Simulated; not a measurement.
Related calculations, starting from CsPbCl3 (Pm-3m).

```
Cs Pb Cl
1.0
     5.60500    0.00000    0.00000
     0.00000    5.60500    0.00000
     0.00000    0.00000    5.60500
Cs Pb Cl
1 1 3
Direct
  0.00000 0.00000 0.00000
  0.50000 0.50000 0.50000
  0.50000 0.50000 0.00000
  0.00000 0.50000 0.50000
  0.50000 0.00000 0.50000
```

The cell and positions come from the Crystallography Open Database and are kept as given unless a step says otherwise. Spin-orbit coupling is left out unless a run names it. PAW set soft_2, made with PBE.

Gaps on one mesh (4×4×4 mesh, 734 empty bands, screening to 150 eV) as the start is changed. Program: an electronic-structure code.

```csv
run,exact-exchange fraction,start gap (eV),G0W0 gap (eV)
PBE,0,1.926,3.171
PBE with 5 % screened exact exchange,0.05,2.056,3.258
PBE with 20 % screened exact exchange,0.2,2.460,3.512
PBE with 35 % screened exact exchange,0.35,2.884,3.756
PBE with 90 % screened exact exchange,0.9,4.568,4.556
```

**Question.** Fit the last column against the exact-exchange fraction by a straight line and predict the withheld run, PBE with 50 % screened exact exchange (exact-exchange fraction = 0.5). How good is the prediction?

Least squares: the means are x = 0.3 and y = 3.651 eV; Σ(x − x̄)(y − ȳ) = 0.8044 and Σ(x − x̄)² = 0.525, so the slope is 1.532.

G0W0: 3.191 +1.5321 x eV, with an r.m.s. residual of 0.019 eV. It predicts 3.957 eV; the run gave 3.988 eV, a miss of +0.031 eV, 2 % of the range of the series. The prediction is good.

The start's gap rises by 2.95 eV per unit and the G0W0 gap by 1.53 eV, 52 % of it: G0W0 removes part of the dependence on its start, not all.

Limits: not at the basis limit; no spin-orbit coupling.

Wall times in the study that this comes from, which may hold more runs than are used here (G0W0, CsPbCl3, 5 atoms, k-mesh 4×4×4, cutoff 420 eV, 734 empty bands, screening cutoff 150 eV, contour deformation), all on 1 × NVIDIA H100 80GB HBM3 (shared by up to 6 runs) with 3 threads of AMD EPYC 7R13 (Zen 3), shared host:

| level | runs | wall time |
| --- | --- | --- |
| PBE | 1 | 24 s |
| screened hybrid | 5 | 59 to 83 s each |

[Paths, hosts, dates, memory and timing lines, banners, echoed tables and standing remarks are left out of the program output.]

[Logs are printed without paths, hosts, clocks, repeated set-up lines and the standing remarks that a program may print on its own settings, such as how far it seeks lower states.]

[Runs of the session that timed out or met a known fault of the program may be left out.]

[Cells called generated may have been cut or substituted from an entry of the Crystallography Open Database or the Materials Project.]

[Hosts, paths, dates, database ids (printed as entryN), source tags and the programs' standing remarks are cut or masked in the printed files.]
